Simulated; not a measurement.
# The gap of Ta3N5 (Cmcm): a ladder of methods and an error budget, part 3 of 3

The study climbs from cheap functionals to G0W0 on Ta3N5 (Cmcm) and then asks what each convergence step is worth.

Density functionals, hybrids, G0W0, plane waves, PAW. Known limits of the many-body steps: not at the basis limit; no spin-orbit coupling.

So far. Step 9 (G0W0, 4×4×2 mesh, 476 empty bands, screening to 102 eV): Against the run with 4×4×2 mesh, 168 empty bands, screening to 51 eV, the gap moves by +0.09 eV.

In doubt: masses and optical values from hybrid runs of this build are listed as unsure (step 11), which bears on the screening that GW takes from such a start.

### 10. G0W0, 4×4×2 mesh, 1024 empty bands, screening to 170 eV

Level of this step: G0W0 on r2SCAN, plane waves, PAW.

input.yaml reads:

```yaml
crystal:
  lattice:
    - [1.9431, -5.1059, 0.0]
    - [1.9431, 5.1059, 0.0]
    - [0.0, 0.0, 10.2624]
  atoms:
    - { symbol: Ta, position: [0.8029, 0.1971, 0.25] }
    - { symbol: Ta, position: [0.1971, 0.8029, 0.75] }
    - { symbol: Ta, position: [0.86545, 0.13455, 0.55906] }
    - { symbol: Ta, position: [0.13455, 0.86545, 0.05906] }
    - { symbol: Ta, position: [0.13455, 0.86545, 0.44094] }
    - { symbol: Ta, position: [0.86545, 0.13455, 0.94094] }
    - { symbol: "N", position: [0.23678, 0.76322, 0.25] }
    - { symbol: "N", position: [0.76322, 0.23678, 0.75] }
    - { symbol: "N", position: [0.95299, 0.04701, 0.11949] }
    - { symbol: "N", position: [0.04701, 0.95299, 0.61949] }
    - { symbol: "N", position: [0.04701, 0.95299, 0.88051] }
    - { symbol: "N", position: [0.95299, 0.04701, 0.38051] }
    - { symbol: "N", position: [0.69138, 0.30862, 0.07378] }
    - { symbol: "N", position: [0.30862, 0.69138, 0.57378] }
    - { symbol: "N", position: [0.30862, 0.69138, 0.92622] }
    - { symbol: "N", position: [0.69138, 0.30862, 0.42622] }
kpoints:
  mp_grid: { grid: [4, 4, 2] }
hamiltonian:
  xc: r2scan
scf:
  occupations: { method: fixed }
gw:
  n_empty_bands: 1024
  ecut_chi: 170.0
  qp_bands: [v4, c4]
  qp_kpoints: band_edges
  screening: { model: contour_deformation }
```

Run with:

```
$ dft run input.yaml --threads 3 --pin off --max-ram 92160MiB --backend cuda --events-out ev --progress --plain --runs-dir out --devices 1 --max-vram 13GiB
```

Numbers of over 12 decimals in the logs are rounded to 6 here.

Output:

```text
GPUs: using 1 of 1 available (devices: 1).
[...]
GPU FFT provider: cuFFT
GPU libraries: cuBLAS 13.8.2, cuFFT 12.4.0, cuSOLVER 12.3.4
Crystal: 16 atoms, lattice volume = 203.632 Å³
Basis set: ecut = 500 eV, 5109 PW (Γ), exchange–correlation on 160×160×300 points (64 copies of the dense FFT grid, shifted against one another)
Bands: 80, of which v1, the nominal top of the filled ones, is band 64 counted from 1 (63 counted from 0)
Symmetry: 8 space group operations
[...]
k-points: 14 of 32
[...]
GPU buffer pool allocated for 120000 grid points (all kernels)
[...]
SCF iter   1: F=—  HF=-63534.127564 eV  |F-HF|=—  |Δ(HF+E_count)|=         —  Δρ=1.31e-2  dr2=3.84e-1  dr2_τ=1.48e0  ethr=1.77e-3  ⟨swp⟩=5.0  Hψ=3961  notcnv=0  defer=183
[...]
SCF iter   8: F=-63534.352776 eV  HF=-63534.352776 eV  |F-HF|=1.33e-8  |Δ(HF+E_count)|=   3.01e-7  Δρ=5.54e-6  dr2=9.49e-8  dr2_τ=1.44e-8  ethr=7.81e-11  ⟨swp⟩=12.4  Hψ=4482  notcnv=0
SCF 1 converged in 8 iterations: F = -63534.352776 eV  dr2 = 9.49e-8
[...]
G₀W₀ screening: q 1/14
[... further progress lines ...]
[...]
SCF converged after 8 iterations
Free energy (F): -63534.352776 eV
[...]
Internal energy: -63534.352776 eV  (E = F + TS)
E sigma→0 (E₀):  -63534.352776 eV
Fermi energy:    11.714369 eV
[...]
--- Band table (eV; the first three rows and the last of 14) ---
  k-point 0: bands = [... 60 lower, 10.8812, 11.1816, 11.4232, 11.7144, 13.5369, 13.8303, 14.2188, 14.5584, ... 12 higher]
  k-point 1: bands = [... 60 lower, 10.9728, 10.9728, 11.1652, 11.1652, 13.7059, 13.7059, 14.5992, 14.5992, ... 12 higher]
  k-point 2: bands = [... 60 lower, 10.7957, 10.9633, 11.1036, 11.6243, 14.0437, 14.6461, 14.7940, 14.9784, ... 12 higher]
  k-point 13: bands = [... 60 lower, 10.5070, 10.5070, 11.1057, 11.1057, 13.6557, 13.6557, 14.7747, 14.7747, ... 12 higher]
[...]
0    61     10.8812   -21.2752     2.7304   -18.3941  0.7543    10.7302    10.7305  root
     0    62     11.1816   -21.6952     2.7602   -18.8222  0.7545    11.0685    11.0688  root
     0    63     11.4232   -22.5613     2.7982   -19.6687  0.7614    11.3286    11.3288  root
     0    64     11.7144   -21.5026     2.3656   -19.0567  0.7606    11.6339    11.6341  root
     0    65     13.5369   -13.2872    -4.7939   -18.3830  0.7843    13.8401    13.8388  root
     0    66     13.8303   -13.7054    -4.6882   -18.7172  0.7810    14.1554    14.1539  root
     0    67     14.2188   -13.5237    -4.7467   -18.6035  0.7808    14.5536    14.5520  root
     0    68     14.5584   -13.2366    -5.2637   -18.8393  0.7727    14.8993    14.8973  root
     1    61     10.9728   -21.6480     2.7936   -18.7298  0.7539    10.8479    10.8482  root
     1    62     10.9728   -21.6480     2.7936   -18.7298  0.7539    10.8479    10.8482  root
     1    63     11.1652   -21.9389     2.7630   -19.0471  0.7597    11.0361    11.0364  root
     1    64     11.1652   -21.9389     2.7630   -19.0471  0.7597    11.0361    11.0364  root
     1    65     13.7059   -13.6393    -4.6843   -18.6401  0.7820    14.0237    14.0224  root
     1    66     13.7059   -13.6393    -4.6843   -18.6401  0.7820    14.0237    14.0224  root
     1    67     14.5992   -13.4374    -4.8246   -18.6080  0.7779    14.9470    14.9452  root
     1    68     14.5992   -13.4374    -4.8246   -18.6080  0.7779    14.9470    14.9452  root
     2    61     10.7957   -21.3259     2.7795   -18.4003  0.7533    10.6494    10.6497  root
     2    62     10.9633   -20.7896     2.4225   -18.2348  0.7557    10.8308    10.8311  root
     2    63     11.1036   -21.3813     2.6771   -18.5783  0.7556    10.9775    10.9777  root
     2    64     11.6243   -21.5710     2.5233   -18.9422  0.7589    11.5187    11.5189  root
     2    65     14.0437   -13.4609    -4.6760   -18.4608  0.7835    14.3690    14.3675  root
     2    66     14.6461   -13.6279    -4.8102   -18.7945  0.7732    15.0045    15.0024  root
     2    67     14.7940   -12.8460    -4.8586   -18.0188  0.7800    15.1098    15.1083  root
     2    68     14.9784   -13.9282    -4.9753   -19.2908  0.7699    15.3682    15.3656  root
[...]
13    61     10.5070   -21.4218     2.9418   -18.2957  0.7513    10.3220    10.3225  root
    13    62     10.5070   -21.4218     2.9418   -18.2957  0.7513    10.3220    10.3225  root
    13    63     11.1057   -21.6018     2.7331   -18.7528  0.7552    10.9896    10.9899  root
    13    64     11.1057   -21.6018     2.7331   -18.7528  0.7552    10.9896    10.9899  root
    13    65     13.6557   -13.4783    -4.6617   -18.4430  0.7819    13.9599    13.9587  root
    13    66     13.6557   -13.4783    -4.6617   -18.4430  0.7819    13.9599    13.9587  root
    13    67     14.7747   -13.2426    -4.6415   -18.2378  0.7774    15.1302    15.1284  root
    13    68     14.7747   -13.2426    -4.6415   -18.2378  0.7774    15.1302    15.1284  root
```

It took 4.3 min on 1 × NVIDIA H100 80GB HBM3 (shared by 6 runs) with 3 threads of AMD EPYC 7R13 (Zen 3), shared host; peak memory 5.1 GiB; 7.3 min of CPU time.

This step gave:

```yaml
bands_summed: 1088
rpa_eps_infinity_on_this_mesh_eigenvalues: 8.950, 9.032, 10.41
plane_waves_in_the_screening_matrix: 1023
q_points_in_the_mesh: 32
g0w0_gap_on_the_mesh: 1.949 eV
k_of_the_valence_top: 0, 0, 0
k_of_the_conduction_bottom: -0.5, -0.5, 0
starting_gap_on_the_mesh: 1.593 eV
z_at_the_valence_top: 0.7606
z_at_the_conduction_bottom: 0.7874
least_direct_g0w0_gap_on_the_computed_points: 2.174 eV
```

Against the run with 4×4×2 mesh, 476 empty bands, screening to 102 eV, the gap moves by +0.13 eV.

Limits: finite bands, cutoff and mesh; no spin-orbit coupling. v1 is the top filled band, c1 the lowest empty one. The levels before and after the correction (eV, zero at the valence-band top of each column):

```tsv
	conduction bottom	valence top
Kohn-Sham	1.59	0.00
G0W0	1.95	0.00
```

```tsv
	level	occupation	energy (eV)
Kohn-Sham	Γ v3	2	-0.533
Kohn-Sham	Γ v2	2	-0.291
Kohn-Sham	Γ v1	2	0.000
Kohn-Sham	Γ c1	0	1.823
Kohn-Sham	Γ c2	0	2.116
Kohn-Sham	Γ c3	0	2.504
Kohn-Sham	(-0.5 -0.5 0) v3	2	-0.939
Kohn-Sham	(-0.5 -0.5 0) v2	2	-0.799
Kohn-Sham	(-0.5 -0.5 0) v1	2	-0.305
Kohn-Sham	(-0.5 -0.5 0) c1	0	1.593
Kohn-Sham	(-0.5 -0.5 0) c2	0	2.231
Kohn-Sham	(-0.5 -0.5 0) c3	0	2.720
G0W0	Γ v3	2	-0.565
G0W0	Γ v2	2	-0.305
G0W0	Γ v1	2	0.000
G0W0	Γ c1	0	2.205
G0W0	Γ c2	0	2.520
G0W0	Γ c3	0	2.918
G0W0	(-0.5 -0.5 0) v3	2	-0.947
G0W0	(-0.5 -0.5 0) v2	2	-0.863
G0W0	(-0.5 -0.5 0) v1	2	-0.329
G0W0	(-0.5 -0.5 0) c1	0	1.949
G0W0	(-0.5 -0.5 0) c2	0	2.631
G0W0	(-0.5 -0.5 0) c3	0	3.121
```

The parts of the quasiparticle energy at the two band edges (eV; QP = start + Σx + Σc − Vxc):

```tsv
run	edge	start	Σx	Σc	Vxc	Z	QP
232 bands	valence top	11.71	-21.50	3.14	-19.06	0.77	12.41
232 bands	conduction bottom	13.31	-13.01	-4.20	-18.04	0.80	14.14
540 bands	valence top	11.71	-21.50	2.67	-19.06	0.76	11.94
540 bands	conduction bottom	13.31	-13.01	-4.59	-18.04	0.79	13.75
1088 bands	valence top	11.71	-21.50	2.37	-19.06	0.76	11.63
1088 bands	conduction bottom	13.31	-13.01	-4.76	-18.04	0.79	13.58
```

### 11. G0W0@HSE06, 4×4×2 mesh, 1024 empty bands, screening to 170 eV

The same correction from a different start measures what one shot leaves open.

This step: G0W0 on HSE06, plane waves, PAW.

Changes to input.yaml since step 10:

```diff
@@ -25,3 +25,3 @@
 hamiltonian:
-  xc: r2scan
+  xc: hse06
 scf:
```

Output:

```text
GPUs: using 1 of 1 available (devices: 1).
[...]
GPU FFT provider: cuFFT
GPU libraries: cuBLAS 13.8.2, cuFFT 12.4.0, cuSOLVER 12.3.4
Crystal: 16 atoms, lattice volume = 203.632 Å³
Basis set: ecut = 420 eV, 3985 PW (Γ)
Bands: 80, of which v1, the nominal top of the filled ones, is band 64 counted from 1 (63 counted from 0)
Symmetry: 8 space group operations
[...]
k-points: 14 of 32
[...]
0    67     14.5465   -13.0628    -4.6385   -17.7803  0.8018    14.6257    14.6256  root
     0    68     14.9564   -12.7718    -5.0934   -17.9034  0.7945    14.9946    14.9945  root
[...]
13    65     13.9404   -12.9894    -4.5581   -17.6242  0.8028    14.0172    14.0171  root
    13    66     13.9404   -12.9894    -4.5581   -17.6242  0.8028    14.0172    14.0171  root
    13    67     15.1275   -12.8000    -4.5094   -17.3926  0.7987    15.2109    15.2108  root
    13    68     15.1275   -12.8000    -4.5094   -17.3926  0.7987    15.2109    15.2108  root
[key lines of the parts left out:]
Free energy (F): -63453.117462 eV
Fermi energy:    11.349469 eV
```

The job ended after 6.8 min (1 × NVIDIA H100 80GB HBM3 (shared by 6 runs) with 3 threads; peak memory 5 GiB).

Numbers from this step:

| Item | Value |
| --- | --- |
| bands summed | 1088 |
| RPA ε∞ on this mesh (eigenvalues) | 7.373, 7.504, 8.041 |
| plane waves in the screening matrix | 1023 |
| G0W0 gap on the mesh | 2.171 eV |
| k of the valence top | 0, 0, 0 |
| k of the conduction bottom | -0.5, -0.5, 0 |
| starting gap on the mesh | 2.229 eV |
| least direct G0W0 gap on the computed points | 2.401 eV |

Against the run with 4×4×2 mesh, 1024 empty bands, screening to 170 eV on r2SCAN, the gap moves by +0.22 eV, while the start moved by +0.64 eV.

### 12. G0W0@r2SCAN, 4×4×2 mesh, 1024 empty bands, screening to 170 eV, plasmon pole

A plasmon pole stands in for the full frequency dependence of the screening; this run shows what that costs in accuracy.

This step: G0W0 on r2SCAN, plane waves, PAW.

Changes to input.yaml since step 11:

```diff
@@ -25,3 +25,3 @@
 hamiltonian:
-  xc: hse06
+  xc: r2scan
 scf:
@@ -33,2 +33,2 @@
   qp_kpoints: band_edges
-  screening: { model: contour_deformation }
+  screening: { model: godby_needs }
```

Output:

```text
GPUs: using 1 of 1 available (devices: 1).
[...]
GPU FFT provider: cuFFT
GPU libraries: cuBLAS 13.8.2, cuFFT 12.4.0, cuSOLVER 12.3.4
Crystal: 16 atoms, lattice volume = 203.632 Å³
Basis set: ecut = 500 eV, 5109 PW (Γ), exchange–correlation on 160×160×300 points (64 copies of the dense FFT grid, shifted against one another)
Bands: 80, of which v1, the nominal top of the filled ones, is band 64 counted from 1 (63 counted from 0)
[...]
0    68     14.5584   -13.2366    -5.2200   -18.8393  0.8141    14.9414    14.9410  root
[...]
13    65     13.6557   -13.4783    -4.6328   -18.4430  0.8160    13.9879    13.9875  root
    13    66     13.6557   -13.4783    -4.6328   -18.4430  0.8160    13.9879    13.9875  root
    13    67     14.7747   -13.2426    -4.5854   -18.2378  0.8125    15.1851    15.1845  root
    13    68     14.7747   -13.2426    -4.5854   -18.2378  0.8125    15.1851    15.1845  root
[key lines of the parts left out:]
SCF converged after 8 iterations
Free energy (F): -63534.352776 eV
Fermi energy:    11.714369 eV
```

Wall time 4.1 min (1 × NVIDIA H100 80GB HBM3 (shared by 6 runs) with 3 threads); peak memory 8.5 GiB; 9.3 min of CPU time.

Numbers from this step:

```yaml
bands_summed: 1088
plasmon_pole_fit_frequency: 29.44 eV
rpa_eps_infinity_on_this_mesh_eigenvalues: 8.950, 9.032, 10.41
plane_waves_in_the_screening_matrix: 1023
g0w0_gap_on_the_mesh: 1.854 eV
k_of_the_valence_top: 0, 0, 0
k_of_the_conduction_bottom: -0.5, -0.5, 0
starting_gap_on_the_mesh: 1.593 eV
least_direct_g0w0_gap_on_the_computed_points: 2.085 eV
```

Against the run with 4×4×2 mesh, 1024 empty bands, screening to 170 eV, the gap moves by −0.09 eV.

### 13. G0W0@r2SCAN, 4×4×2 mesh, 1519 empty bands, screening to 221 eV, hard PAW files

Other atomic data (hard PAW) test the pseudisation: the cutoff goes from 500 to 870 eV and the valence electrons from 128 to 212, which opens shells that were frozen. Bands and screening cutoff change too, so the step is no clean test of the files.

Changes to input.yaml since step 12:

```diff
@@ -26,2 +26,3 @@
   xc: r2scan
+  pseudopotentials: { kind: paw, source: dft }
 scf:
@@ -29,6 +30,6 @@
 gw:
-  n_empty_bands: 1024
-  ecut_chi: 170.0
+  n_empty_bands: 1519
+  ecut_chi: 221.0
   qp_bands: [v4, c4]
   qp_kpoints: band_edges
-  screening: { model: godby_needs }
+  screening: { model: contour_deformation }
```

Output:

```text
GPUs: using 1 of 1 available (devices: 1).
[...]
GPU FFT provider: cuFFT
GPU libraries: cuBLAS 13.8.2, cuFFT 12.4.0, cuSOLVER 12.3.4
Crystal: 16 atoms, lattice volume = 203.632 Å³
Basis set: ecut = 870 eV, 11833 PW (Γ), exchange–correlation on 216×216×400 points (64 copies of the dense FFT grid, shifted against one another)
Bands: 128, of which v1, the nominal top of the filled ones, is band 106 counted from 1 (105 counted from 0)
[...]
0   110     16.7468   -13.2449    -5.3548   -18.8437  0.7714    16.9917    16.9907  root
[...]
13   107     15.8411   -13.5123    -4.7488   -18.4670  0.7808    16.0476    16.0470  root
    13   108     15.8411   -13.5123    -4.7488   -18.4670  0.7808    16.0476    16.0470  root
    13   109     16.9585   -13.2976    -4.7356   -18.2782  0.7766    17.2044    17.2035  root
    13   110     16.9585   -13.2976    -4.7356   -18.2782  0.7766    17.2044    17.2035  root
[key lines of the parts left out:]
SCF converged after 11 iterations
Free energy (F): -104622.142735 eV
Fermi energy:    13.896970 eV
```

Wall time 6.6 min (1 × NVIDIA H100 80GB HBM3 (shared by 6 runs) with 3 threads); peak memory 12 GiB; 11 min of CPU time.

This step gave:

```yaml
bands_summed: 1625
rpa_eps_infinity_on_this_mesh_eigenvalues: 8.978, 9.063, 10.44
plane_waves_in_the_screening_matrix: 1561
g0w0_gap_on_the_mesh: 2.002 eV
k_of_the_valence_top: 0, 0, 0
k_of_the_conduction_bottom: -0.5, -0.5, 0
starting_gap_on_the_mesh: 1.596 eV
least_direct_g0w0_gap_on_the_computed_points: 2.222 eV
```

Against the run with 4×4×2 mesh, 1024 empty bands, screening to 170 eV, the gap moves by +0.05 eV.

### 14. The ladder

Times are wall times on 1 × NVIDIA H100 80GB HBM3 (shared by 6 runs) with 3 threads of AMD EPYC 7R13 (Zen 3), shared host, good to a factor of about two. G0W0 rows are gaps on the mesh, lowered by the amount that the mesh misses the start's edges, a rough step that assumes the same correction there.

```tsv
level	gap (eV)	least direct gap (eV)	time
r2SCAN	1.55	1.80	13 s
LDA	1.09	1.36	4.2 s
r2SCAN+SOC	1.56	1.80	24 s
HSE06	2.21	2.45	92 s
PBE0	2.91	3.14	56 s
G0W0@r2SCAN (168 empty bands)	1.68	-	39 s
G0W0@r2SCAN (476 empty bands)	1.77	-	79 s
G0W0@r2SCAN (1024 empty bands)	1.90	-	4.3 min
G0W0@HSE06 (1024 empty bands)	2.15	-	6.8 min
G0W0@r2SCAN (1024 empty bands, plasmon pole)	1.81	-	4.1 min
G0W0@r2SCAN (1519 empty bands, hard PAW)	1.95	-	6.6 min
```

### 15. Adding up the best estimate

```tsv
term	eV	running total (eV)
G0W0 on the mesh, top rung	1.949	1.949
to the limit, by a line in one over the bands through the two top rungs	+0.133	2.082
band edges off the mesh	−0.048	2.034
spin-orbit change, from r2SCAN	+0.013	2.046
```

Changes that are not added in, each against a run with equal bands and cutoff:

```tsv
change	eV
start HSE06	+0.22
plasmon pole in place of full frequency	−0.09
```

### 16. Outcome

- r2SCAN gap: 1.55 eV, indirect
- HSE06: 2.21 eV
- PBE0: 2.91 eV
- G0W0, top rung on the mesh: 1.95 eV
- best estimate, G0W0@r2SCAN with spin-orbit change: 2.05 eV
- GW settings of the top rung: 4×4×2 mesh, 1024 empty bands, screening to 170 eV
- known limits: one-shot GW, static lattice; one k mesh, untested

**Reading.** The best estimate for G0W0@r2SCAN is 2.05 eV, indirect by r2SCAN+SOC, against 1.56 eV at the start (both with spin-orbit coupling). The pair of rungs below gives a limit −0.20 eV away. The term for edges off the mesh assumes that the correction there equals that on the mesh, which is rough. On hard PAW files with 1625 bands the gap on the mesh is 2.00 eV, against a limit of 2.08 eV on default PAW files; that run is itself short of its own limit, so the pair doesn't isolate the files. Of the changes left open the largest, +0.22 eV, comes from starting at HSE06. Among the functionals HSE06 comes nearest: +0.18 eV from the estimate without its spin-orbit term (2.03 eV). The RPA ε∞ on the GW mesh averages 9.5 against 9.5 from perturbation theory, which takes a denser mesh of its own and holds the xc response as well. All runs took 30 min, 78 % of it in G0W0.

[Paths, hosts, dates, memory and timing lines, banners, echoed tables and standing remarks are left out of the program output.]

[Logs are printed without paths, hosts, clocks, repeated set-up lines and the standing remarks that a program may print on its own settings, such as how far it seeks lower states.]

[Runs of the session that timed out or met a known fault of the program may be left out.]

[Cells called generated may have been cut or substituted from an entry of the Crystallography Open Database or the Materials Project.]

[Hosts, paths, dates, database ids (printed as entryN), source tags and the programs' standing remarks are cut or masked in the printed files.]
